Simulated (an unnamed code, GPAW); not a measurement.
# How Mn2ZnAsP (model structure) absorbs and reflects light, part 2 of 3

Aim: the dielectric function of Mn2ZnAsP (model structure), and the optical constants that follow from it. The cell was made here by substitution or stacking, whether or not such a phase is known. It was built so: 1 of the 2 As atoms of the cell replaced by P in the P-3m1 structure of Mn2ZnAs2. The cell is first relaxed with the unnamed code.

GPAW 26.7.0; DFT, LDA, plane-wave PAW (GPAW data sets), scalar-relativistic, RPA, optical limit.

So far: The structure; Relaxation.

**3. Ground state**

First the ground state: is it a metal or has it a gap?

This step: DFT, LDA, plane-wave PAW (GPAW data sets), scalar-relativistic, ground state (GPAW 26.7.0).

gs.py

```python
from ase import Atoms
from ase.dft.bandgap import bandgap
from gpaw import GPAW, PW, FermiDirac

atoms = Atoms(['As', 'Zn', 'Mn', 'Mn', 'P'],
              cell=[[3.718777320675, 0.000000000029, 0.000000000000],
                    [-1.859388660362, 3.220555630707, 0.000000000000],
                    [0.000000000000, 0.000000000000, 5.881888514100]],
              scaled_positions=[[0.333333333333, 0.666666666667, 0.742502175900],
                                [0.000000000000, 0.000000000000, 0.038897918100],
                                [0.666666666667, 0.333333333333, 0.621018012700],
                                [0.333333333333, 0.666666666667, 0.338391156700],
                                [0.666666666667, 0.333333333333, 0.259190736500]],
              pbc=[True, True, True])
atoms.set_initial_magnetic_moments([0.0, 0.0, 4.0, 4.0, 0.0])
atoms.calc = GPAW(mode=PW(400), xc='LDA', kpts={'size': (7, 7, 4), 'gamma': True},
                  occupations=FermiDirac(0.05), maxiter=150, txt='gs.txt')
print('energy (eV)', atoms.get_potential_energy())
print('Fermi level (eV)', atoms.calc.get_fermi_level())
print('valence electrons', atoms.calc.get_number_of_electrons())
print('gap (eV)', bandgap(atoms.calc, output=None)[0])
print('direct gap (eV)', bandgap(atoms.calc, direct=True, output=None)[0])
print('moments', atoms.get_magnetic_moments().round(3).tolist())
atoms.calc.write('gs.gpw')
```

The run is started by

```bash
$ OMP_NUM_THREADS=1 python gs.py
```

Numbers of over 12 decimals in the logs are rounded to 6 here.

Output:

```text
__  _  _
 | _ |_)|_||  |
 |__||  | ||/\| - 26.7.0

Versions:
  Python: 3.12.14
  ASE:    3.29.0
  Numpy:  2.5.5
  Scipy:  1.18.1
  Libxc:  7.0.0

Input parameters:
  mode=PW(ecut=400.0),
  kpts=MonkhorstPack(size=(7, 7, 4), gamma=True),
  maxiter=150,
  occupations=Occupations(name='fermi-dirac', width=0.05, fixmagmom=False),
  xc=XC(name='LDA')

Diagonalizing LCAO Hamiltonian
Converting LCAO to pw mode

        As
            Mn

        Mn
            P

       Zn

Atoms  # Å, Bohr magnetons
|   | symbol |         x |        y |        z |    initial magnetic moments |
| 0 |     As | -0.000000 | 2.147037 | 4.367315 | ( 0.0000,  0.0000,  0.0000) |
| 1 |     Zn |  0.000000 | 0.000000 | 0.228793 | ( 0.0000,  0.0000,  0.0000) |
| 2 |     Mn |  1.859389 | 1.073519 | 3.652759 | ( 0.0000,  0.0000,  4.0000) |
| 3 |     Mn | -0.000000 | 2.147037 | 1.990379 | ( 0.0000,  0.0000,  4.0000) |
| 4 |      P |  1.859389 | 1.073519 | 1.524531 | ( 0.0000,  0.0000,  0.0000) |

Unit cell  # Å
| periodic |         x |        y |        z |  lengths |     angles |
|      yes |  3.718777 | 0.000000 | 0.000000 | 3.718777 |  90.000000 |
|      yes | -1.859389 | 3.220556 | 0.000000 | 3.718777 |  90.000000 |
|      yes |  0.000000 | 0.000000 | 5.881889 | 5.881889 | 120.000000 |

Number of symmetries: 6
Symmetry operations  # r_c * U_cc + t_c -> r_c
|   | kind |            matrix            |
| 0 |  σ   |  1, 1, 0,  0,-1, 0,  0, 0, 1 |
| 1 |  E   |  1, 0, 0,  0, 1, 0,  0, 0, 1 |
| 2 |  C3  |  0, 1, 0, -1,-1, 0,  0, 0, 1 |
| 3 |  σ   |  0,-1, 0, -1, 0, 0,  0, 0, 1 |
| 4 |  σ   | -1, 0, 0,  1, 1, 0,  0, 0, 1 |
| 5 |  C3  | -1,-1, 0,  1, 0, 0,  0, 0, 1 |

BZ-sampling:
  Number of BZ points: 196
  Number of IBZ points: 28

  Monkhorst-Pack size: [7, 7, 4]
  Monkhorst-Pack shift: [0.0, 0.0, 0.125]

K-points  # in reciprocal-cell coordinates
|     |                                coordinates |     weight |
|   0 | (  0.00000000,   0.00000000,   0.00000000) | 0.00510204 |
|   1 | (  0.00000000,   0.00000000,   0.25000000) | 0.01020408 |
|   2 | (  0.00000000,   0.00000000,   0.50000000) | 0.00510204 |
|   3 | (  0.14285714,   0.00000000,  -0.25000000) | 0.03061224 |
|   4 | (  0.14285714,   0.00000000,   0.00000000) | 0.03061224 |
|   5 | (  0.14285714,   0.00000000,   0.25000000) | 0.03061224 |
|   6 | (  0.14285714,   0.00000000,   0.50000000) | 0.03061224 |
|   7 | (  0.28571429,  -0.14285714,   0.00000000) | 0.03061224 |
|   8 | (  0.28571429,  -0.14285714,   0.25000000) | 0.06122449 |
|   9 | (  0.28571429,  -0.14285714,   0.50000000) | 0.03061224 |
| ... |                                            |            |
|  27 | (  0.42857143,   0.42857143,   0.50000000) | 0.03061224 |

Plane wave coefficients: 1296
Cutoff: 400.0 eV

Spin-components: 2 (collinear spins)
Bands:           40
Projectors:      28
Spin-degeneracy: 1
Datatype:        complex128

Parallelization:
  kpt:    1
  domain: 1
  band:   1

Density:
  Valence electrons: 52.0
  Components: 2
  Grid points: [18 18 28]
  Charge: 0.0  # |e|

Potential:
  Grid points: [18 18 28]

species:
  As:
    name:    Arsenic
    id:
    Z:       33.0
    valence: 5
    core:    28
    charge:  0.0  # [|e|]
    compensation charges:
      type: gauss
      rc: 0.33  # [Å]
      lmax: 2
    cutoffs:
      filter: 1.87  # [Å]
      core: 2.96  # [Å]
    projectors
    | kind |    occ | energy [eV] | rcut [Å] |
    |   4s |  2.000 |     -14.691 |    1.058 |
    |   4p |  3.000 |      -5.342 |    1.058 |
    |    s |        |      12.520 |    1.058 |
    |    p |        |      21.869 |    1.058 |
    |    d |        |       0.000 |    1.058 |

    Using partial waves for As as LCAO basis

  Zn:
    name:    Zinc
    id:
    Z:       30.0
    valence: 12
    core:    18
    charge:  0.0  # [|e|]
    compensation charges:
      type: gauss
      rc: 0.37  # [Å]
      lmax: 2
    cutoffs:
      filter: 2.14  # [Å]
      core: 2.28  # [Å]
    projectors
    | kind |    occ | energy [eV] | rcut [Å] |
    |   4s |  2.000 |      -6.218 |    1.286 |
    |   4p |  0.000 |      -1.230 |    1.270 |
    |   3d | 10.000 |     -10.426 |    1.180 |
    |    s |        |      20.994 |    1.286 |
    |    p |        |      25.981 |    1.270 |
    |    d |        |      16.786 |    1.180 |

    Using partial waves for Zn as LCAO basis

  Mn:
    name:    Manganese
    id:
    Z:       25.0
    valence: 15
    core:    10
    charge:  0.0  # [|e|]
    compensation charges:
      type: gauss
      rc: 0.38  # [Å]
      lmax: 2
    cutoffs:
      filter: 2.14  # [Å]
      core: 0.86  # [Å]
    projectors
    | kind |    occ | energy [eV] | rcut [Å] |
    |   3s |  2.000 |     -85.387 |    1.275 |
    |   4s |  2.000 |      -5.282 |    1.275 |
    |   3p |  6.000 |     -54.493 |    1.281 |
    |   4p |  0.000 |      -1.471 |    1.281 |
    |   3d |  5.000 |      -7.009 |    1.138 |
    |    d |        |      20.203 |    1.138 |

    Using partial waves for Mn as LCAO basis

  P:
    name:    Phosphorus
    id:
    Z:       15.0
    valence: 5
    core:    10
    charge:  0.0  # [|e|]
    compensation charges:
      type: gauss
      rc: 0.30  # [Å]
      lmax: 2
    cutoffs:
      filter: 1.69  # [Å]
      core: 1.81  # [Å]
    projectors
    | kind |    occ | energy [eV] | rcut [Å] |
    |   3s |  2.000 |     -14.015 |    0.953 |
    |   3p |  3.000 |      -5.596 |    0.953 |
    |    s |        |      13.197 |    0.953 |
    |    p |        |      21.615 |    0.953 |
    |    d |        |       0.000 |    0.953 |

    Using partial waves for P as LCAO basis

Reference energy: -182391.359283  # eV

eigensolver:
  PPCG
  Converge bands: occupied
  niter=2

density mixing:
  MSR1-Mixer
  Pratt-step length: 0.05
  Maximum mixing coefficient: 0.75
  Old densities: 10
  SVD Regularization: 0.005
  Good broyden scale: 1.0
  Trust region scale: 1.0
  Backstep threshold: 4.0
  History deletion threshold: 6.0
  Fourier metric: weight=20.0, sigma=0.015

occupation numbers:
  Fermi-Dirac:
    width: 0.0500  # eV

poisson solver:
  ecut: 3200.0  # eV

xc functional:
  name: None

convergence criteria:
- Maximum [total energy] change in last 3 cyles: 0.0005 eV / valence electron
- Maximum integral of absolute [dens]ity change: 0.0001 electrons / valence electron
- Maximum integral of absolute [eigenst]ate change: 4e-08 eV^2 / valence electron
maximum number of iterations: 150

SCF iterations
|iter     |      energy | eigst |  dens |  magmom |
|iter:   1||  -36.273855 | +0.57 |       |  +8.0096|
|iter:   2||  -35.169636 | -1.28 | -0.85 |  +7.8466|
|iter:   3||  -34.507292 | -1.26 | -0.94 |  +7.0165|
|iter:   4||  -37.067446 | -1.37 | -1.05 |  +6.3332|
|iter:   5||  -34.748465 | -1.56 | -0.87 |  +5.4311|
|iter:   6||  -35.217964 | -1.98 | -1.26 |  +4.0958|
|iter:   7||  -35.125411 | -2.22 | -1.29 |  +3.0048|
|iter:   8||  -35.136410 | -2.72 | -1.63 |  +2.3557|
|iter:   9||  -35.144138c| -3.00 | -1.96 |  +2.0920|
|iter:  10||  -35.145535c| -3.42 | -2.17 |  +2.0126|
|iter:  11||  -35.147690c| -4.20 | -2.40 |  +1.9397|
|iter:  12||  -35.148222c| -4.73 | -2.86 |  +1.9021|
|iter:  13||  -35.148156c| -5.32 | -3.14 |  +1.9008|
|iter:  14||  -35.148145c| -5.96 | -3.34 |  +1.8914|
|iter:  15||  -35.148149c| -6.72 | -3.72 |  +1.8876|
|iter:  16||  -35.148149c| -6.99 | -4.02c|  +1.8825|
|iter:  17||  -35.148154c| -6.91 | -4.12c|  +1.8820|
|iter:  18||  -35.148160c| -7.11 | -3.93 |  +1.8827|
|iter:  19||  -35.148160c| -7.63c| -4.04c|  +1.8835|

Converged in 19 steps
Energy contributions relative to reference atoms: (reference = -182391.359283)

Energy contributions:
  Kinetic:          34.582798
  Coulomb:         -26.229347
  Zero:              0.311872
  External:          0.000000
  Xc:              -43.794931
  Entropy:          -0.037103
  Spinorbit:         0.000000
  ----------------------------
  Free energy:     -35.166711
  Extrapolated:    -35.148160

dipole moment: (-3.865327, -5.986796, -8.420417)  # |e|*Ang

Total magnetic moment: (0.000000, 0.000000, 1.883529)

Local magnetic moments
|        x |        y |         z |
| 0.000000 | 0.000000 | -0.041067 |  # As   0
| 0.000000 | 0.000000 | -0.011372 |  # Zn   1
| 0.000000 | 0.000000 |  1.056654 |  # Mn   2
| 0.000000 | 0.000000 |  0.824180 |  # Mn   3
| 0.000000 | 0.000000 | -0.034871 |  # P    4

Fermi level: 8.406
Eigenvalues  # (at kpt = [0.000, 0.000, 0.000])
| band index |      eig [eV] | occ [0-1] |      eig [eV] | occ [0-1] |
|          0 |       -70.247 |     1.000 |       -69.275 |     1.000 |
|        ... |               |           |               |           |
|         17 |         4.254 |     1.000 |         4.617 |     1.000 |
|         18 |         4.967 |     1.000 |         5.428 |     1.000 |
|         19 |         4.967 |     1.000 |         5.451 |     1.000 |
|         20 |         5.082 |     1.000 |         5.451 |     1.000 |
|         21 |         6.862 |     1.000 |         7.477 |     1.000 |
|         22 |         6.862 |     1.000 |         7.477 |     1.000 |
|         23 |         7.784 |     1.000 |         8.503 |     0.125 |
|         24 |         7.957 |     1.000 |         8.670 |     0.005 |
|         25 |         7.957 |     1.000 |         8.670 |     0.005 |
|         26 |        10.854 |     0.000 |        10.897 |     0.000 |
|         27 |        11.251 |     0.000 |        11.824 |     0.000 |
|         28 |        11.251 |     0.000 |        11.838 |     0.000 |
|         29 |        11.535 |     0.000 |        11.838 |     0.000 |
|         30 |        11.535 |     0.000 |        11.902 |     0.000 |
|         31 |        11.727 |     0.000 |        11.902 |     0.000 |
|        ... |               |           |               |           |
|         39 |        19.900 |     0.000 |        19.108 |     0.000 |

No gap
No difference between direct/indirect transitions

--- standard output ---
energy (eV) -35.148160
Fermi level (eV) 8.405929
valence electrons 52.0
gap (eV) 0.0
direct gap (eV) 0.0
moments [-0.041, -0.011, 1.057, 0.824, -0.035]
```

This step gave:

* energy: -35.15 eV
* Fermi energy: 8.406 eV
* electrons: 52
* site moments: -0.041, -0.011, 1.057, 0.824, -0.035 μB

There are states at the Fermi level within the smearing, so the occupations stay smeared and the carriers get a Drude term.

**4. Bands for the response**

At the fixed density, many empty bands are solved on the mesh of the response, since the spectrum sums over them.

This step: DFT, LDA, plane-wave PAW (GPAW data sets), scalar-relativistic, bands at fixed density (GPAW 26.7.0).

nscf.py

```python
from ase.dft.bandgap import bandgap
from gpaw import GPAW, FermiDirac

calc = GPAW('gs.gpw').fixed_density(kpts={'size': (12, 12, 6), 'gamma': True}, nbands=57, convergence={'bands': 51},
                                    occupations=FermiDirac(0.05), txt='nscf.txt')
print('gap (eV)', bandgap(calc, output=None)[0])
print('direct gap (eV)', bandgap(calc, direct=True, output=None)[0])
print('top band over the Fermi level (eV)', min(calc.get_eigenvalues(kpt=k)[50] for k in range(len(calc.get_ibz_k_points()))) - calc.get_fermi_level())
calc.write('full.gpw', mode='all')
```

The run is started by

```bash
$ OMP_NUM_THREADS=1 python nscf.py
```

Output:

```text
Diagonalizing LCAO Hamiltonian
Converting LCAO to pw mode
convergence criteria:
- Maximum integral of absolute [eigenst]ate change: 4e-08 eV^2 / valence electron
maximum number of iterations: 150

SCF iterations
|iter     |      energy | eigst |  dens |  magmom |
|iter:   1||             | +2.31 |       |  +1.8835|
|iter:   2||             | +1.67 |       |  +1.8835|
|iter:   3||             | +0.96 |       |  +1.8835|
|iter:   4||             | -0.15 |       |  +1.8835|
|iter:   5||             | -0.74 |       |  +1.8835|
|iter:   6||             | -1.73 |       |  +1.8835|
|iter:   7||             | -2.34 |       |  +1.8835|
|iter:   8||             | -3.32 |       |  +1.8835|
|iter:   9||             | -3.99 |       |  +1.8835|
|iter:  10||             | -4.94 |       |  +1.8835|
|iter:  11||             | -5.64 |       |  +1.8835|
|iter:  12||             | -6.56 |       |  +1.8835|
|iter:  13||             | -7.23 |       |  +1.8835|
|iter:  14||             | -7.68c|       |  +1.8835|
SCF steps: 14
  __  _  _
 | _ |_)|_||  |
 |__||  | ||/\| - 26.7.0

Versions:
  Python: 3.12.14
  ASE:    3.29.0
  Numpy:  2.5.5
  Scipy:  1.18.1
  Libxc:  7.0.0

Input parameters:
  mode=PW(ecut=400.0),
  convergence={'bands': 51},
  gpts=array([18, 18, 28]),
  kpts=MonkhorstPack(size=(12, 12, 6), gamma=True),
  maxiter=150,
  nbands=57,
  occupations=Occupations(name='fermi-dirac', width=0.05, fixmagmom=False),
  parallel={},
  xc=XC(name='LDA')

--- standard output ---
gap (eV) 0.0
direct gap (eV) 0.0
top band over the Fermi level (eV) 17.795177
```

[end of part 2 of 3]

[Machine, clock and banner lines and Python warnings are left out of the logs.]

[Logs are printed without paths, hosts, clocks, repeated set-up lines and the standing remarks that a program may print on its own settings, such as how far it seeks lower states.]

[Hosts, paths, dates, database ids (printed as entryN), source tags and the programs' standing remarks are cut or masked in the printed files.]
